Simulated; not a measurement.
## GaN (F-43m): N_i (4-fold void), q = 0

How does the lattice of GaN (F-43m) respond to N_i (4-fold void) at charge 0, and which states lie at the filling edge? The model is a cell of 54 host atoms with 1 N put in.

Program: an electronic-structure code. Level of theory: plane-wave PAW DFT, r2SCAN and HSE06; relaxation and single points of a defect supercell. Results are calculated unless marked as measured.

**1. The starting structure**

The cell holds 55 atoms: 27 Ga and 28 N. Cell: a = 9.542 Å, b = 9.542 Å, c = 9.542 Å, α = 60.0°, β = 60.0°, γ = 60.0°. It derives from GaN (space group F-43m). Nearest the centre at fractional (0.167, 0.833, 0.833): N55 at 0.00 Å, N14 at 1.95 Å, N6 at 1.95 Å, N36 at 1.95 Å, N18 at 1.95 Å, Ga35 at 2.25 Å, Ga23 at 2.25 Å, Ga13 at 2.25 Å.

Structure file:

```xyz
55
Lattice="0.0000 6.7473 6.7473 6.7473 0.0000 6.7473 6.7473 6.7473 0.0000" Properties=species:S:1:pos:R:3 pbc="T T T"
Ga    0.0000    0.0000    0.0000
N     1.1245    1.1245    1.1245
Ga    2.2491    2.2491    0.0000
N     3.3736    3.3736    1.1245
Ga    4.4982    4.4982    0.0000
N     5.6227    5.6227    1.1245
Ga    2.2491    0.0000    2.2491
N     3.3736    1.1245    3.3736
Ga    4.4981    2.2491    2.2491
N     5.6228    3.3736    3.3736
Ga    6.7473    4.4982    2.2491
N     7.8719    5.6227    3.3736
Ga    4.4982    0.0000    4.4982
N     5.6227    1.1245    5.6227
Ga    6.7473    2.2491    4.4982
N     7.8719    3.3736    5.6227
Ga    8.9964    4.4982    4.4982
N    10.1209    5.6227    5.6227
Ga    0.0000    2.2491    2.2491
N     1.1245    3.3736    3.3736
Ga    2.2491    4.4981    2.2491
N     3.3736    5.6228    3.3736
Ga    4.4982    6.7473    2.2491
N     5.6227    7.8719    3.3736
Ga    2.2491    2.2491    4.4981
N     3.3736    3.3736    5.6228
Ga    4.4981    4.4981    4.4981
N     5.6228    5.6228    5.6228
Ga    6.7473    6.7473    4.4981
N     7.8719    7.8719    5.6228
Ga    4.4982    2.2491    6.7473
N     5.6227    3.3736    7.8719
Ga    6.7473    4.4981    6.7473
N     7.8719    5.6228    7.8719
Ga    8.9964    6.7473    6.7473
N    10.1209    7.8719    7.8719
Ga    0.0000    4.4982    4.4982
N     1.1245    5.6227    5.6227
Ga    2.2491    6.7473    4.4982
N     3.3736    7.8719    5.6227
Ga    4.4982    8.9964    4.4982
N     5.6227   10.1209    5.6227
Ga    2.2491    4.4982    6.7473
N     3.3736    5.6227    7.8719
Ga    4.4981    6.7473    6.7473
N     5.6228    7.8719    7.8719
Ga    6.7473    8.9964    6.7473
N     7.8719   10.1209    7.8719
Ga    4.4982    4.4982    8.9964
N     5.6227    5.6227   10.1209
Ga    6.7473    6.7473    8.9964
N     7.8719    7.8719   10.1209
Ga    8.9964    8.9964    8.9964
N    10.1209   10.1209   10.1209
N    11.2454    6.7473    6.7473
```

Known beforehand: the electronic dielectric constant, 6.00, and the static one, 10.56, computed on the host (DFPT, PBEsol).

The cell's shortest repeat is 9.5 Å.

Spin is on, and the cell's moment is fixed at 1 μB.

**2. Relaxation, r2SCAN**

Each atom starts 0.05 Å or so off its site in a random direction: a symmetric start keeps its symmetry, and would miss off-centre moves and Jahn–Teller distortions. Forces are taken on a 2×2×2 shifted mesh. The electron count is odd, so at least one spin is unpaired; this run locks the moment at 1 μB.

Contents of q0_M1.relax/input.yaml:

```yaml
crystal:
  lattice:
    - [0.0, 2.24909695, 2.24909695]
    - [2.24909695, 0.0, 2.24909695]
    - [2.24909695, 2.24909695, 0.0]
  atoms:
    - { symbol: Ga, position: [0.0, 0.0, 0.0] }
    - { symbol: "N", position: [0.25, 0.25, 0.25] }
  supercell: [3, 3, 3]
  defects:
    - { interstitial: { symbol: "N", position: [0.166667, 0.833333, 0.833333] } }
basis:
  ecutwfc: 500
  xc_grid: 2
hamiltonian:
  xc: r2scan
  pseudopotentials: { kind: paw, paw: { folder: soft_1 } }
kpoints:
  mp_grid: { grid: [2, 2, 2], shift: [0.5, 0.5, 0.5] }
magnetization:
  spin_polarized: true
  initial_magnetization: 1
  spin_locking: { lock_magnetization: hard }
scf:
  occupations: { method: fixed }
  max_iter: 60
output:
  forces: true
  charged_corrections:
    epsilon: 6.0
    static_epsilon: 10.56
    defect_position: [0.166667, 0.833333, 0.833333]
relax:
  f_tol: 0.02
  max_steps: 60
  random_displacement: { amplitude: 0.05, seed: 8181 }
checkpoint:
  write: "../q0_M1.relax.run"
  compress: false
  write_wavefunctions: true
  write_every: 100000
```

On the command line:

```bash
> dft run input.yaml --threads 32 --pin off --max-ram 84787MiB --backend cuda --events-out ev --progress --plain --runs-dir out --max-vram 78GiB
```

Numbers of over 12 decimals in the logs are rounded to 6 here.

What it wrote:

```text
[... repeated set-up lines and file paths are left out, and long positions are rounded to six places ...]
Warning: This run holds its total moment fixed (magnetization.spin_locking.lock_magnetization: hard) and mixes its density by anderson or broyden (scf.mixing.algorithm, typed or taken by auto). [...]
Engine: dft, aarch64-unknown-linux-gnu
Pseudopotentials: kind: paw
Pseudopotential: Ga, paw, valence charge 13, recommended cutoff 500 eV (meta_gga), soft_1/Ga.paw
Pseudopotential: N, paw, valence charge 5, recommended cutoff 500 eV (meta_gga), soft_1/N.paw
Functional definition: r2SCAN
  parameter k0 = 0.174
  parameter k1 = 0.065
  parameter a1 = 4.9479
  exchange = r2scan_x(k0 = k0, k1 = k1, a1 = a1)
  correlation = r2scan_c
[...]
Crystal: 55 atoms, lattice volume = 614.353 Å³
Basis set: ecut = 500 eV, 15593 PW (Γ), exchange–correlation on 144×144×144 points (8 copies of the dense FFT grid, shifted against one another)
Bands: 301, of which v1, the nominal top of the filled ones, is band 246 counted from 1 (245 counted from 0)
Symmetry: 1 space group operations
k-points: 4 of 8 (time reversal used)
Non-local potential: Ga, projectors of the file, l = 0: 2, l = 1: 2, l = 2: 3, l = 3: 1
Non-local potential: N, projectors of the file, l = 0: 2, l = 1: 2, l = 2: 1
PAW form: soft (Blöchl's): semilocal exchange-correlation on the pseudo side does not see the compensation charge
PAW frozen core: Ga, regenerated for the run's functional (the file was generated under x = pbe(κ = 0.804, μ = 0.219515), c = pbe(β = 0.066725))
PAW frozen core: N, regenerated for the run's functional (the file was generated under x = pbe(κ = 0.804, μ = 0.219515), c = pbe(β = 0.066725))
PAW one-centre angular grid: Ga, 590 points (default); XC on 160 Gauss nodes
PAW one-centre angular grid: N, 302 points (default); XC on 160 Gauss nodes
Initial density: superposition of atomic densities (chi_scale 0.1, normalization cell, long waves kept (reshape's long-wave potential 0.21 eV rms))
Starting moments: Σ|m| = 1 μB on 55 of 55 sites
Initial wavefunctions: pseudopotential atomic-orbital guess
[...]
Functional: x = r2scan, c = r2scan; τ floored in thin density (d = 2e-4 eV/Å³)
SCF iter   1: F=—  HF=-113147.849483 eV  |Δ(HF+E_count)|=         —  Δρ=6.07e-2 (↑5.76e-2 ↓6.07e-2)  dr2=7.41e1  dr2_τ=1.98e0  dr2_m=2.14e-1  M=1.000 μB ∫|m|=1.042 μB  Hψ=6326
preconditioner: auto → Resta (q_TF=auto, 2.628 Å⁻¹)  ε∞=4.5  [insulator: Δε(μ)=0.037 eV  Ē_g=17.747 eV  n_scr=168 (ndim 8)  ℏωp=33.2 eV  f_vac=0.000  ε∞_Penn≈4.5]
spin=Collinear: Resta preconditioning applied to the charge; magnetization (m = ρ↑ − ρ↓) channel mixes plain (no charge-response kernel on spin).
SCF iter   2: F=—  HF=-113136.263906 eV  |Δ(HF+E_count)|=    1.16e1  Δρ=3.80e-2 (↑3.80e-2 ↓3.68e-2)  dr2=2.41e1  dr2_τ=1.52e-1  dr2_m=4.88e-2  M=1.000 μB ∫|m|=1.231 μB  Hψ=4621  κ⁻¹=1.0e0(r=1)
[...]
SCF iter  14: F=—  HF=-113134.534377 eV  |Δ(HF+E_count)|=   8.40e-3  Δρ=3.19e-4 (↑1.80e-4 ↓3.19e-4)  dr2=2.17e-4  dr2_τ=9.45e-6  dr2_m=2.80e-4  M=1.000 μB ∫|m|=2.147 μB  Hψ=7938
Mixer restart at iter 14: flushing history
[...]
Mixer restart at iter 24: flushing history
[...]
at 2 of the mixer's solves, the last at iteration 23, it left a direction of its history that read negative out of its fit and stepped the other way along it
SCF 1 converged in 41 iterations: F = -113134.569528 eV  dr2 = 8.51e-7
  greatest PAW one-centre occupation: 0.995 electrons in one spin orbital (limit 2), on the Ga atom at site 34 (counted from 0), in its partial waves of l = 2
relax step   1: F+E_penalty+E_count = -113134.56952799 eV  Δ(F+E_penalty+E_count) = +0.000e0 eV  max|allowed force component| = 3.212e0 eV/Å  Δτ_max = 0.0000 Å  (41 SCF iters, dr2 threshold 1.00e-5 eV, accepted)
[... the SCF cycles and remarks between the steps are left out from here to the last step ...]
relax step   3: F+E_penalty+E_count = -113138.03196251 eV  Δ(F+E_penalty+E_count) = -1.144e0 eV  max|allowed force component| = 2.776e0 eV/Å  Δτ_max = 0.2000 Å  (9 SCF iters, dr2 threshold 1.00e-4 eV, accepted)
relax step   6: F+E_penalty+E_count = -113140.69812551 eV  Δ(F+E_penalty+E_count) = -8.903e-1 eV  max|allowed force component| = 1.425e0 eV/Å  Δτ_max = 0.1949 Å  (8 SCF iters, dr2 threshold 1.00e-4 eV, accepted)
relax step   9: F+E_penalty+E_count = -113141.67019021 eV  Δ(F+E_penalty+E_count) = -3.839e-2 eV  max|allowed force component| = 2.899e-1 eV/Å  Δτ_max = 0.2000 Å  (8 SCF iters, dr2 threshold 2.36e-5 eV, accepted)
relax step  12: F+E_penalty+E_count = -113141.69895765 eV  Δ(F+E_penalty+E_count) = -2.068e-2 eV  max|allowed force component| = 3.819e-1 eV/Å  Δτ_max = 0.0510 Å  (12 SCF iters, accepted)
relax step  15: F+E_penalty+E_count = -113141.70247218 eV  Δ(F+E_penalty+E_count) = -5.709e-6 eV  max|allowed force component| = 6.702e-2 eV/Å  Δτ_max = 0.0000 Å  (10 SCF iters, accepted)
[...]
SCF 17 converged in 8 iterations: F = -113141.701250 eV  dr2 = 3.15e-7
[...]
relax step  18: F+E_penalty+E_count = -113141.70311990 eV  Δ(F+E_penalty+E_count) = -5.151e-4 eV  max|allowed force component| = 7.204e-3 eV/Å  Δτ_max = 0.0115 Å  (9 SCF iters, accepted)
[...]
NSCF: frozen V_eff on 4 k-points
the band table was solved once a step of the walk had ended and its energy, with any forces and stress, was formed, with the checks that follow a solve (10423 applications of the Hamiltonian). They found nothing against the state; [...]
[...]
iter 1 solved again at ethr=1.48e-11 eV; its pass at ethr=3.10e-3 eV (dr2=7.28e-8 eV) is discarded
SCF iter   1: F=—  HF=-113141.703120 eV  |Δ(HF+E_count)|=         —  Δρ=2.52e-6 (↑2.23e-6 ↓2.52e-6)  dr2=7.22e-8  dr2_τ=6.81e-10  dr2_m=6.97e-10  M=1.000 μB ∫|m|=1.146 μB  Hψ=8665
[...]
SCF iter   2: F=-113141.703120 eV  HF=-113141.703120 eV  |Δ(HF+E_count)|=   3.81e-8  Δρ=1.84e-6 (↑1.75e-6 ↓1.84e-6)  dr2=4.48e-8  dr2_τ=3.48e-10  dr2_m=4.20e-11  M=1.000 μB ∫|m|=1.146 μB  Hψ=5665
SCF 19 converged in 2 iterations: F = -113141.703120 eV  dr2 = 4.48e-8
[...]
NSCF: frozen V_eff on 4 k-points
the band table was solved once a step of the walk had ended and its energy, with any forces and stress, was formed, with the checks that follow a solve (7783 applications of the Hamiltonian). They found nothing against the state; [...]
SCF converged after 2 iterations
Stability not checked: this state was not tested for a lower state beside it, because the mixer in use, unlike msr1, does not test its closes by its own steps (another_mixer; see scf.mixing.algorithm and scf.lower_state_search)
Magnetization: 1.0000 μB (246.0000 up, 245.0000 down)
Absolute magnetization: 1.1500 μB (∫|ρ↑−ρ↓|, with the PAW one-centre terms)
Spin contamination: 0.0063 ħ² per cell (⟨S²⟩ above its minimum at these occupations)
Per-site moments (μB) at R_I (Å): [(-8.966158154528967e-5, 0.801315), (-0.000174179, 0.802087), (-7.315688287134527e-5, 0.800064), [... 6 left out ...]
Free energy (F): -113141.703120 eV
Harris-Foulkes:  -113141.703120 eV  (|F-HF|=3.75e-8)
Internal energy: -113141.703120 eV  (E = F + TS)
E sigma→0 (E₀):  -113141.703120 eV
Fermi energy:    11.200700 (↑ 10.987713, ↓ 11.200700) eV
--- Per-component energies (eV) ---
  E_band       = -344.139617
  E_kinetic    = 6641.758305
  E_local      = -38212.907294  (includes V_loc(G=0)·N_el)
  E_nonlocal   = -1394.483760
  E_hartree    = 24255.164766
  E_xc         = -3191.999589
  E_vxc        = -3871.129639  (∫ρ·V_xc dr)
  E_paw        = -57949.216022  (= ΣΔE_a)
  E_vpaw       = -12229.114310  (= ΣTr[D̂ρ^β])
  E_aug_tail   = 0.000535  (compensation charges beyond the density's cutoff)
  E_vtau       = 211.406922  (kinetic-family band-sum trace: ∫τ·v_τ [+ j·A + Jᵃ·Aᵃ] dr)
  E_ewald      = -43271.559482
  E_core_change = -18.460579  (= ΣΔE_core)
  E_smearing   = -0.000000  (= −TS)
  E_closure    = 0.000000  (closes the sum)
  Σ components = -113141.703120   (vs F -113141.703120, Δ=0.00e0)
--- Forces (eV/Å), atoms counted from 1 ---
  atom   1  Ga    -0.00177923    -0.00044436    -0.00011197
  atom   2  N     -0.00029868     0.00030808    -0.00002061
  [... 2 atoms left out ...]
  atom   5  Ga    -0.00597429    -0.00162361     0.00105130
  atom   6  N     -0.00328370     0.00266677    -0.00021793
  [... 49 more lines of this table ...]
  max |Σ_I F_I| component: 1.46e-3 eV/Å
--- Band table (eV; the first three rows and the last of 8) ---
  k-point 0 ↑: bands = ["-10.3535", "-7.1603", "-6.7168", "-6.5452", "-6.5347", "-6.4625", "-6.4160", "-6.4127", "-6.3847", "-6.3814", [... rest cut ...]
  k-point 1 ↑: bands = ["-10.3530", "-6.9848", "-6.8406", "-6.6853", "-6.6039", "-6.5498", "-6.4346", "-6.3618", "-6.3275", "-6.3007", [... rest cut ...]
--- Relaxed structure (18 steps of the walk, 15 accepted, 0 SCFs on fresh bases) ---
  F+E_penalty+E_count = -113141.70311990 eV   max|allowed force component| = 7.204e-3 eV/Å
  atoms:
    - { symbol: Ga, position: [0.000450, 0.004176, 0.004217] }
    - { symbol: N, position: [0.083386, 0.087651, 0.087690] }
    [... 2 atoms left out ...]
    - { symbol: Ga, position: [-0.007579, 0.021855, 0.670973] }
    - { symbol: N, position: [0.083997, 0.091953, 0.754956] }
  [... 49 more lines of this table ...]
```

Wall time 31 s (1 × NVIDIA GB200 with 32 threads of Arm Neoverse V2, shared host); peak memory 3.6 GiB.

The steps of the relaxation:

| step | energy less that of the first step (eV) | largest force component (eV/Å) |
| --- | --- | --- |
| 1 | 0.0000 | 3.2122 |
| 2 | -2.3180 | 1.8002 |
| 3 | -3.4624 | 2.7762 |
| 4 | -4.2684 | 2.0236 |
| 5 | -5.2383 | 2.0305 |
| 6 | -6.1286 | 1.4252 |
| 7 | -6.7905 | 0.8476 |
| 8 | -7.0623 | 0.3610 |
| 9 | -7.1007 | 0.2899 |
| 10 | -7.1088 | 0.2891 |
| 11 | -7.0224 | 0.6257 |
| 12 | -7.1294 | 0.3819 |
| 13 | -7.1329 | 0.0706 |
| 14 | -7.1328 | 0.0443 |
| 15 | -7.1329 | 0.0670 |
| 16 | -7.1331 | 0.0383 |
| 17 | -7.1317 | 0.0743 |
| 18 | -7.1336 | 0.0072 |

Relaxation steps 11, 14, 17 were tried and not accepted.

The atoms that moved most (Å, from the sites as typed, ahead of the random displacement):

| atom | dx | dy | dz | length |
| --- | --- | --- | --- | --- |
| N55 | -0.586 | -0.832 | -0.832 | 1.315 |
| N18 | -0.738 | -0.046 | -0.047 | 0.741 |
| Ga17 | -0.155 | -0.153 | -0.153 | 0.267 |
| Ga35 | -0.134 | 0.114 | 0.113 | 0.209 |
| Ga5 | 0.176 | -0.021 | 0.098 | 0.203 |
| Ga13 | 0.176 | 0.098 | -0.021 | 0.203 |
| N14 | 0.091 | 0.064 | 0.039 | 0.118 |
| N6 | 0.091 | 0.039 | 0.064 | 0.118 |

The largest force component ends at 0.0072 eV/Å, within the tolerance of 0.02 eV/Å. The energy fell by 7.13 eV, counted from the randomly displaced start.

Neighbours of N55 at the end:

| atom | distance (Å) |
| --- | --- |
| N18 | 1.363 |
| Ga5 | 1.875 |
| Ga13 | 1.875 |
| Ga35 | 2.239 |
| N6 | 2.719 |
| N14 | 2.720 |
| N36 | 2.866 |
| Ga17 | 2.870 |

Among the atoms that came to bonding distance: N18–N55 1.36 Å (from 1.95).

(Part 1 of 2 ends here.)

[Logs are printed without paths, hosts, clocks, repeated set-up lines and the standing remarks that a program may print on its own settings, such as how far it seeks lower states.]

[Hosts, paths, dates, database ids (printed as entryN), source tags and the programs' standing remarks are cut or masked in the printed files.]

[A defect's name tells the site on which it was built; relaxed atoms can leave that site.]

[For some hosts the program warned that the k-mesh of the response run may be too coarse for force constants and the static dielectric constant; such warnings are not shown here.]
